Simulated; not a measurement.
# Angle-resolved view of monolayer LaTe2, part 2 of 2

How far below the vacuum do the levels of monolayer LaTe2 lie, and where along the normal do they sit?

DFT, PBEsol+U, plane-wave PAW, default files, scalar-relativistic (the session's first sound run).

So far, work function, upper face (eV): step 3 (relaxation) 4.70.

**4. Bands by layer (continued)**

Maxima picked by a test of local sharpness, so broad peaks and shoulders can be missing; peaks within 0.45 eV of a curve's cut are left out. Valence peaks, by row, the first 40 of 43 rows:

```
photon energy (eV)  binding energy (eV)  height (% of the maximum within 13 eV)  main shell  its share (%)
              21.2                 10.2                                   6.611       La 5d          82.03
              21.2                 5.35                                   10.26       Te 5p          84.45
              21.2                  4.9                                   13.61       Te 5p          80.16
              21.2                  4.2                                   30.38       Te 5p          79.56
              21.2                 3.25                                   32.21       Te 5p          73.36
              21.2                  3.1                                   31.92       Te 5p          73.18
              21.2                 2.35                                     100       Te 5p          68.88
              21.2                 1.35                                   50.82       Te 5p          79.94
              21.2                 1.05                                   46.97       Te 5p          78.38
              21.2                  0.1                                   8.027       Te 5p          78.03
              40.8                 17.3                                   256.3       La 5p          99.32
              40.8                 11.4                                   6.584       La 5d          41.46
              40.8                 10.2                                      24       Te 5s          60.65
              40.8                  4.9                                   9.605       Te 5p          54.03
              40.8                 4.15                                   22.79       Te 5p          56.07
              40.8                 3.25                                    26.8       Te 5p           50.3
              40.8                 2.35                                     100       Te 5p          52.69
              40.8                 1.35                                   48.79       Te 5p          65.09
              40.8                  0.1                                   6.664       Te 5p           52.3
              1487                 17.3                                   259.1       La 5p          98.53
              1487                11.45                                   25.46       Te 5s          86.85
              1487                 10.2                                   75.51       Te 5s           92.4
              1487                 5.35                                   12.83       Te 5p          83.03
              1487                  4.9                                   16.22       Te 5p          82.54
              1487                  4.2                                   36.34       Te 5p          80.27
              1487                 3.25                                   35.99       Te 5p          77.92
              1487                  3.1                                   35.79       Te 5p          77.81
              1487                 2.35                                     100       Te 5p          76.15
              1487                 1.35                                   54.02       Te 5p           82.6
              1487                 1.05                                   49.92       Te 5p          81.86
              1487                  0.1                                   9.509       Te 5p          78.57
              5950                 17.3                                     257       La 5p           98.4
              5950                11.45                                   33.97       Te 5s          92.97
              5950                 10.2                                     100       Te 5s          96.78
              5950                 5.35                                   11.22       Te 5p           84.5
              5950                  4.9                                   13.73       Te 5p          86.76
              5950                  4.2                                    31.1       Te 5p          83.13
              5950                 3.25                                   29.34       Te 5p          84.38
              5950                 2.35                                   75.62       Te 5p           87.3
              5950                  1.8                                   42.49       Te 5p          87.13
```

The planar mean, electrostatic potential oscillates, so the rows of the table below give means over windows of 1 Å about each position, cut where the curve ends. Its maxima inside the range that stand out by 2 % of the span (Å: eV): 9.5: -0.151, 10.8: -0.433, 12.1: -0.151. Its minima: 8.2: -9.13, 10.2: -4.47, 11.4: -4.47, 13.4: -9.13.

From the Fermi level. Planar mean, electrostatic potential against z; means over each step:

```
z (Å)  planar mean, electrostatic potential (eV)
    0                                       4.70
    1                                       4.70
    2                                       4.70
    3                                       4.70
    4                                       4.69
    5                                       4.63
    6                                       3.69
    7                                     -0.647
    8                                      -7.02
    9                                      -3.90
   10                                      -2.47
   11                                      -2.26
   12                                      -1.54
   13                                      -6.51
   14                                      -4.47
   15                                      0.865
   16                                       4.30
   17                                       4.67
   18                                       4.70
   19                                       4.70
   20                                       4.70
   21                                       4.70
```

The spectra weight each projected shell by its atomic cross section (Dirac–Hartree–Slater) and angular factor, for linear light with the analyser at 10° from the polarisation. Broadening, on top of any smearing of the DOS itself: a Gaussian of 0.1 eV and a Lorentzian of 0.1 eV plus 0.03 times the binding energy (full widths), Fermi edge at 300 K. Each atom is damped by exp[−depth/(λ cos θ)], θ = 60° from the normal, λ from the universal curve. Curves are cut 10 eV under the photon energy, above any shell that the free atom's threshold puts out of reach, or at the lower edge of the window: 11.2 eV at 21.2 eV, 19.3 eV at 40.8 eV, 19.3 eV at 1486.7 eV and 19.3 eV at 5950 eV. A star in tables and legends marks shells that hold the states left over by the projection (0.4 % of the filled ones), a stand-in for orbitals that the files don't project on. Dipole terms alone, which is rough above 3 keV; no background, satellites or final-state effects.

Share of each shell in the spectrum's area (%), by photon energy:

```
shell  21.2 eV  40.8 eV  1486.7 eV  5950 eV
Te 5s      0.3      3.4       17.2     24.6
Te 5p     72.5     20.8       28.3     25.2
La 5p      0.0     57.7       47.3     47.6
La 5d     26.8     16.8        6.3      1.9
```

Regions along c: top from 12.0 to 18.1 Å, middle from 9.6 to 12.0 Å.

States with weight above 0.08 nearest the zero at M of the zone, within the window kept, -5.7 to 3.2 eV (levels that the program groups as degenerate share a row):

```
E (eV)  weight, total  weight, top  weight, middle
 -5.71           2.00         0.12            1.75
 -3.07           2.00         0.44            1.12
 -2.40           2.00         1.00            0.01
 -2.39           2.00         0.98            0.04
 -1.43           2.00         0.92            0.15
  1.91           2.00         0.39            1.22
  2.33           2.00         0.80            0.39
  2.60           2.00         0.90            0.20
```

States with weight above 0.08 nearest the zero at Γ of the zone, within the window kept, -5.7 to 3.2 eV (levels that the program groups as degenerate share a row):

```
E (eV)  weight, total  weight, top  weight, middle
 -1.99           1.00         0.48            0.04
 -1.33           1.00         0.38            0.24
 -1.33           2.00         0.95            0.10
 -1.23           2.00         0.99            0.01
  0.12           1.00         0.48            0.04
  0.70           2.00         0.40            1.20
  1.68           1.00         0.46            0.07
  1.74           1.00         0.24            0.52
  1.81           1.00         0.49            0.03
  1.98           1.00         0.38            0.24
```

States with weight above 0.08 nearest the zero at X of the zone, within the window kept, -5.7 to 3.2 eV (levels that the program groups as degenerate share a row):

```
E (eV)  weight, total  weight, top  weight, middle
 -4.04           2.00         0.72            0.56
 -2.92           2.00         0.35            1.29
 -2.53           2.00         0.63            0.73
 -2.31           2.00         0.30            1.39
 -1.90           2.00         0.78            0.44
 -0.72           2.00         0.84            0.32
  1.72           2.00         0.84            0.31
  2.28           2.00         0.83            0.33
  2.48           2.00         0.94            0.12
  2.83           2.00         0.91            0.17
```

The largest force component on a free atom is 0.125 eV/Å. The relaxation held a dispersion term that this run leaves out, so the two needn't agree; the term doesn't enter the levels. At the Fermi level the DOS is 1.67 states/eV a cell, and on the broadened curves Te 5p holds 70 % of the total there.

**5. With spin–orbit coupling**

This step: DFT, PBEsol+U, plane-wave PAW, default files, with spin-orbit coupling.

Spin–orbit coupling splits and shifts levels of heavy atoms, so the bands are solved again with spinors.

input.yaml

```yaml
crystal:
  lattice:
    - [4.556, 0.0, 0.0]
    - [0.0, 4.556, 0.0]
    - [0.0, 0.0, 21.643424]
  atoms:
    - { symbol: Te, position: [0.0, 0.5, 0.6535157332] }
    - { symbol: La, position: [0.5, 0.0, 0.6115439843] }
    - { symbol: Te, position: [0.5, 0.5, 0.5] }
    - { symbol: Te, position: [0.0, 0.0, 0.5] }
    - { symbol: La, position: [0.0, 0.5, 0.3884560157] }
    - { symbol: Te, position: [0.5, 0.0, 0.3464842668] }
kpoints:
  mp_grid: { grid: [6, 6, 1] }
  band_path:
    path: [[0.5, 0.5, 0.0], [0.0, 0.0, 0.0], [0.5, 0.0, 0.0], [0.5, 0.5, 0.0]]
    npoints: 20
scf:
  occupations: { method: fermi_dirac, width: 0.02 }
  n_extra_bands: 24
hamiltonian:
  xc: pbesol
  pseudopotentials: { kind: paw_fr }
  hubbard: [{ species: La, l: f, u_eff: 6 }]
output:
  forces: true
  write_potential: true
  volumetric_format: []
  fatbands: true
magnetization:
  noncollinear: true
  spin_orbit: true
```

The run is started by

```
$ dft run input.yaml --threads 4 --pin off --max-ram 8192MiB --backend cpu --events-out ev --progress --plain --runs-dir out
```

Run time: 8.8 min. Hardware: 4 threads of Arm Neoverse V1, shared host; peak memory 6.9 GiB.

This step gave:

* free energy: -39956.2001 eV
* energy at zero smearing: -39956.1971 eV
* smearing term TS: 0.005923 eV
* Fermi energy: 1.845 eV
* work function, upper face: 4.773 eV
* work function, lower face: 4.773 eV

Electronic bands along the path, in eV, zero at the Fermi level; # counts the bands kept:

```
  point    #19    #20    #21    #22    #23    #24   #25   #26
      M  -1.30  -1.30   1.99   1.99   1.99   1.99  2.42  2.42
halfway  -1.34  -1.34  -0.68  -0.68   1.44   1.44  1.79  1.79
      Γ  -0.88  -0.88   0.21   0.21   0.53   0.53  1.04  1.04
halfway  -0.99  -0.99  -0.45  -0.45  -0.15  -0.15  1.29  1.29
      X  -1.80  -1.80  -0.60  -0.60  -0.60  -0.60  1.80  1.80
halfway  -0.78  -0.78   0.44   0.44   0.46   0.46  1.95  1.95
      M  -1.30  -1.30   1.99   1.99   1.99   1.99  2.42  2.42
```

The two runs compared:

```
                      quantity  this run  base run  difference
work function, upper face (eV)    4.7733    4.6985      0.0748
work function, lower face (eV)    4.7733    4.6985      0.0748
```

The two runs differ clearly in the work function, upper face: 4.77 eV against 4.70 eV.

**6. Maps in the surface zone**

This step: DFT, PBEsol+U, plane-wave PAW, default files, scalar-relativistic.

Analysers record intensity over the zone at fixed energy, so the same weights are taken on a square grid of wave vectors.

input.yaml

```yaml
crystal:
  lattice:
    - [4.556, 0.0, 0.0]
    - [0.0, 4.556, 0.0]
    - [0.0, 0.0, 21.643424]
  atoms:
    - { symbol: Te, position: [0.0, 0.5, 0.6535157332] }
    - { symbol: La, position: [0.5, 0.0, 0.6115439843] }
    - { symbol: Te, position: [0.5, 0.5, 0.5] }
    - { symbol: Te, position: [0.0, 0.0, 0.5] }
    - { symbol: La, position: [0.0, 0.5, 0.3884560157] }
    - { symbol: Te, position: [0.5, 0.0, 0.3464842668] }
kpoints:
  mp_grid: { grid: [6, 6, 1] }
scf:
  occupations: { method: fermi_dirac, width: 0.02 }
  n_extra_bands: 12
hamiltonian:
  xc: pbesol
  pseudopotentials: { kind: paw }
  hubbard: [{ species: La, l: f, u_eff: 6 }]
output:
  forces: true
  write_potential: true
  volumetric_format: []
  eigenstates:
    kpoints:
      - [0.380031, 0.380031, 0.0]
      - [0.4420279, 0.380031, 0.0]
      - [-0.4959752, 0.380031, 0.0]
      - [-0.4339783, 0.380031, 0.0]
      - [-0.3719814, 0.380031, 0.0]
      - [-0.3099845, 0.380031, 0.0]
      # [... 58 more points ...]
      - [0.0, -0.0619969, 0.0]
      - [0.0, 0.0, 0.0]
    e_range: [-3.0, 1.5]
    unfold:
      supercell_matrix: [[1, 0, 0], [0, 1, 0], [0, 0, 1]]
      layers:
        axis: 3
        edges: [0.161671, 0.444228, 0.444328, 0.555672, 0.555772, 0.838329]
```

It took 29 s on 4 threads; peak memory 2.1 GiB; 1.9 min of CPU time.

This step gave:

| Item | Value |
| --- | --- |
| free energy | -39935.1355 eV |
| energy at zero smearing | -39935.1352 eV |
| smearing term TS | 5.19e-4 eV |
| Fermi energy | 1.927 eV |
| work function, upper face | 4.699 eV |
| work function, lower face | 4.699 eV |

A(k, E = -0.30 eV), top over kx and ky. Zero: Fermi level; centre [0, 0, 0]; axes [1, 0, 0], [0, 1, 0].

Ten even steps from '_' (0.073 eV⁻¹) to '@' (0.613 eV⁻¹):
```
__________..::::++==--==++::::..__________
____________::==++==--==++==::____________
____________..@@====--====@@..____________
__________..----**==--==**----..__________
__________..::::====--====::::..__________
..____....::..::::**::**::::..::....____..
::::..--::........::**::........::--..::::
::==@@--::::......--==--......::::--@@==::
++++==**==::....::==::==::....::==**==++++
==========**::--==------==--::**==========
----------::**==::--==--::==**::----------
==========**::--==------==--::**==========
++++==**==::....::==::==::....::==**==++++
::==@@--::::......--==--......::::--@@==::
::::..--::........::**::........::--..::::
..____....::..::::**::**::::..::....____..
__________..::::====--====::::..__________
__________..----**==--==**----..__________
____________..@@====--====@@..____________
____________::==++==--==++==::____________
__________..::::++==--==++::::..__________
```
Columns: kx (Å⁻¹) from -0.855 to 0.855; rows upwards: ky (Å⁻¹) from -0.855 to 0.855.

A(k, E = -0.80 eV), top over kx and ky. Zero: Fermi level; centre [0, 0, 0]; axes [1, 0, 0], [0, 1, 0].

Values in eV⁻¹, 12 rows by 16 columns, each cell a mean:
```
0.32 0.25 0.26 0.40 0.71 0.75 0.71 0.94 0.94 0.71 0.75 0.71 0.40 0.26 0.25 0.32
0.26 0.20 0.21 0.33 0.65 0.86 0.86 1.13 1.13 0.86 0.86 0.65 0.33 0.21 0.20 0.26
0.38 0.30 0.31 0.46 0.74 0.74 0.69 0.89 0.89 0.69 0.74 0.74 0.46 0.31 0.30 0.38
0.76 0.70 0.71 0.79 0.81 0.76 0.75 0.85 0.85 0.75 0.76 0.81 0.79 0.71 0.70 0.76
0.66 0.83 0.78 0.66 0.74 0.67 0.55 0.49 0.49 0.55 0.67 0.74 0.66 0.78 0.83 0.66
0.86 1.08 1.03 0.81 0.84 0.62 0.46 0.51 0.51 0.46 0.62 0.84 0.81 1.03 1.08 0.86
0.86 1.08 1.03 0.81 0.84 0.62 0.46 0.51 0.51 0.46 0.62 0.84 0.81 1.03 1.08 0.86
0.66 0.83 0.78 0.66 0.74 0.67 0.55 0.49 0.49 0.55 0.67 0.74 0.66 0.78 0.83 0.66
0.76 0.70 0.71 0.79 0.81 0.76 0.75 0.85 0.85 0.75 0.76 0.81 0.79 0.71 0.70 0.76
0.38 0.30 0.31 0.46 0.74 0.74 0.69 0.89 0.89 0.69 0.74 0.74 0.46 0.31 0.30 0.38
0.26 0.20 0.21 0.33 0.65 0.86 0.86 1.13 1.13 0.86 0.86 0.65 0.33 0.21 0.20 0.26
0.32 0.25 0.26 0.40 0.71 0.75 0.71 0.94 0.94 0.71 0.75 0.71 0.40 0.26 0.25 0.32
```
Columns: kx (Å⁻¹) from -0.855 to 0.855; rows upwards: ky (Å⁻¹) from -0.855 to 0.855.

Levels are drawn here with a half width of 0.2 eV, so heights of A(k,E) don't compare between steps with other widths.

In the map at -0.30 eV the intensity peaks 0.73 Å⁻¹ from the map's centre (the map runs past the first zone), and 56 % of the points pass 30 % of that peak; the grid step of 0.09 Å⁻¹ is coarse against sharp contours.

**7. Another try**

In this try the input is made faulty on purpose, to show what that does.

This step: DFT, PBEsol+U, plane-wave PAW, default files, scalar-relativistic; changed: crystal.atoms[0].symbol = "te", scf.max_iter = 60.

input.yaml

```yaml
crystal:
  lattice:
    - [4.556, 0.0, 0.0]
    - [0.0, 4.556, 0.0]
    - [0.0, 0.0, 21.643424]
  atoms:
    - { symbol: te, position: [0.0, 0.5, 0.6535157332] }
    - { symbol: La, position: [0.5, 0.0, 0.6115439843] }
    - { symbol: Te, position: [0.5, 0.5, 0.5] }
    - { symbol: Te, position: [0.0, 0.0, 0.5] }
    - { symbol: La, position: [0.0, 0.5, 0.3884560157] }
    - { symbol: Te, position: [0.5, 0.0, 0.3464842668] }
kpoints:
  mp_grid: { grid: [6, 6, 1] }
scf:
  occupations: { method: fermi_dirac, width: 0.02 }
  n_extra_bands: 12
  max_iter: 60
hamiltonian:
  xc: pbesol
  pseudopotentials: { kind: paw }
  hubbard: [{ species: La, l: f, u_eff: 6 }]
output:
  forces: true
  write_potential: true
  volumetric_format: []
  dos:
    projected: true
    de: 0.05
    e_range: [-30, 12]
    method: { smearing: { sigma: 0.12, scheme: gaussian } }
```

The job ended after 0.02 s (4 threads; peak memory 0.02 GiB).

The run ended with an error.

The program's message: “Error: YAML parse error: error: line 7 column 17: `te` is not an element symbol (H … Og, case-exact)”

The change that led to it: crystal.atoms[0].symbol = "te".

**8. Summary of results**

| Quantity | Value |
| --- | --- |
| work function | 4.70 eV |

The Fermi level of monolayer LaTe2 lies 4.70 eV below the vacuum. At 21.2 eV the valence spectrum has its highest listed peaks within 10.8 eV at 1.1 eV (Te 5p), 1.4 eV (Te 5p), 2.4 eV (Te 5p), 3.1 eV (Te 5p) and 3.2 eV (Te 5p). At 1486.7 eV the valence spectrum has its highest listed peaks within 13 eV at 1.1 eV (Te 5p), 1.4 eV (Te 5p), 2.4 eV (Te 5p), 4.2 eV (Te 5p) and 10.2 eV (Te 5s), and the deeper La 5p line at 17.3 eV is higher still (without the spin–orbit splitting that a measurement shows). The shell named is the one with most of the intensity, cross sections included, not always the one with most states there. With spin-orbit coupling on, the work function moves from 4.70 to 4.77 eV. The in-plane lattice is the parent's, not this functional's own. Small or evenly spaced maxima in the DOS and spectra can be ripples of the k-mesh.

[Logs are printed without paths, hosts, clocks, repeated set-up lines and the standing remarks that a program may print on its own settings, such as how far it seeks lower states.]

[Hosts, paths, dates, database ids (printed as entryN), source tags and the programs' standing remarks are cut or masked in the printed files.]

[Maps of the electrostatic potential energy from the program leave out the sawtooth potential of an applied field or a dipole correction, so their vacuum need not be flat; work functions include it.]
